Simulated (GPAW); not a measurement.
Two runs for the S K edge of atom 2 in NaYS2 (R-3m). Run A: GPAW, LDA, full core hole (charged cell), 12-atom cell with 6.9 Å between holes, 3×3×3 k points, dipole transitions, Gaussian full width 0.9 eV up to 4 eV, rising linearly to 3.5 eV at 25 eV. Run B differs in one choice.

Energy from the lowest empty level; intensity scaled to a mean of 1 over the first 20 eV:

```csv
E (eV),A,B
-2.0,0.00,0.00
-1.5,0.00,0.00
-1.0,0.00,0.00
-0.5,0.04,0.02
0.0,0.20,0.13
0.5,0.44,0.44
1.0,0.69,0.75
1.5,0.66,0.77
2.0,0.84,0.94
2.5,1.02,1.03
3.0,1.30,1.12
3.5,1.60,1.35
4.0,1.34,1.30
4.5,1.47,1.40
5.0,1.70,1.56
5.5,1.72,1.88
6.0,1.77,2.16
6.5,1.68,1.82
7.0,1.42,1.19
7.5,1.13,0.93
8.0,0.98,0.93
8.5,0.88,0.86
9.0,0.77,0.72
9.5,0.71,0.65
10.0,0.71,0.65
10.5,0.75,0.70
11.0,0.83,0.81
11.5,0.93,0.95
12.0,0.96,1.05
12.5,0.91,1.05
13.0,0.85,0.99
13.5,0.86,0.93
14.0,0.92,0.94
14.5,0.99,1.00
15.0,1.03,1.03
15.5,1.02,1.01
16.0,0.95,0.94
16.5,0.86,0.85
17.0,0.77,0.78
17.5,0.72,0.74
18.0,0.72,0.74
18.5,0.77,0.77
19.0,0.83,0.82
19.5,0.88,0.86
20.0,0.91,0.89
20.5,0.92,0.91
21.0,0.90,0.90
21.5,0.86,0.88
22.0,0.83,0.86
22.5,0.82,0.84
23.0,0.82,0.83
23.5,0.85,0.85
24.0,0.90,0.89
24.5,0.97,0.96
25.0,1.05,1.04
25.5,1.12,1.13
26.0,1.18,1.19
26.5,1.21,1.23
27.0,1.22,1.22
27.5,1.19,1.18
28.0,1.14,1.11
28.5,1.07,1.03
29.0,0.99,0.94
29.5,0.91,0.87
30.0,0.84,0.82
30.5,0.80,0.80
31.0,0.77,0.79
31.5,0.77,0.80
32.0,0.78,0.80
```

What was changed?
a) the size of the supercell
b) the broadening
c) the volume of the cell
d) the plane-wave cutoff

(a): run B changes the supercell atoms from 12 to 4, and the k mesh follows the cell. Against the first run the r.m.s. difference is 10 %. The highest intensity below 16 eV goes from 6.0 eV (1.77) to 6.0 eV (2.16). Other settings could leave a like mark; this is the one that was changed.

Wall times of the underlying runs (GPAW, LDA, NaYS2, cutoff 500 eV), all on 4 MPI ranks of Intel Xeon 6975P-C (Granite Rapids), shared host:

| run | atoms | k-mesh | spectrum's k-mesh | empty bands | core hole | wall time |
| --- | --- | --- | --- | --- | --- | --- |
| SCF | 4 | 7×7×7 | – | – | – | 41 s |
| core-level spectrum | 12 | 2×2×2 | 3×3×3 | 178 | FCH | 2.1 min |
| core-level spectrum (altered settings) | 4 | 4×4×4 | 5×5×5 | 62 | FCH | 48 s |

[Banner, clock and machine lines of the logs are left out without a mark of their own.]

[Logs are printed without paths, hosts, clocks, repeated set-up lines and the standing remarks that a program may print on its own settings, such as how far it seeks lower states.]

[Hosts, paths, dates, database ids (printed as entryN), source tags and the programs' standing remarks are cut or masked in the printed files.]

[Lists of maxima count a maximum above −3 eV only where it reaches 4 % of the highest in the window and stands out from its surroundings by 2 % of it (1.5 % where it reaches 55 %); shoulders and weaker maxima are passed over, and of the rest the first, up to two pre-edge ones and the few strongest are named.]
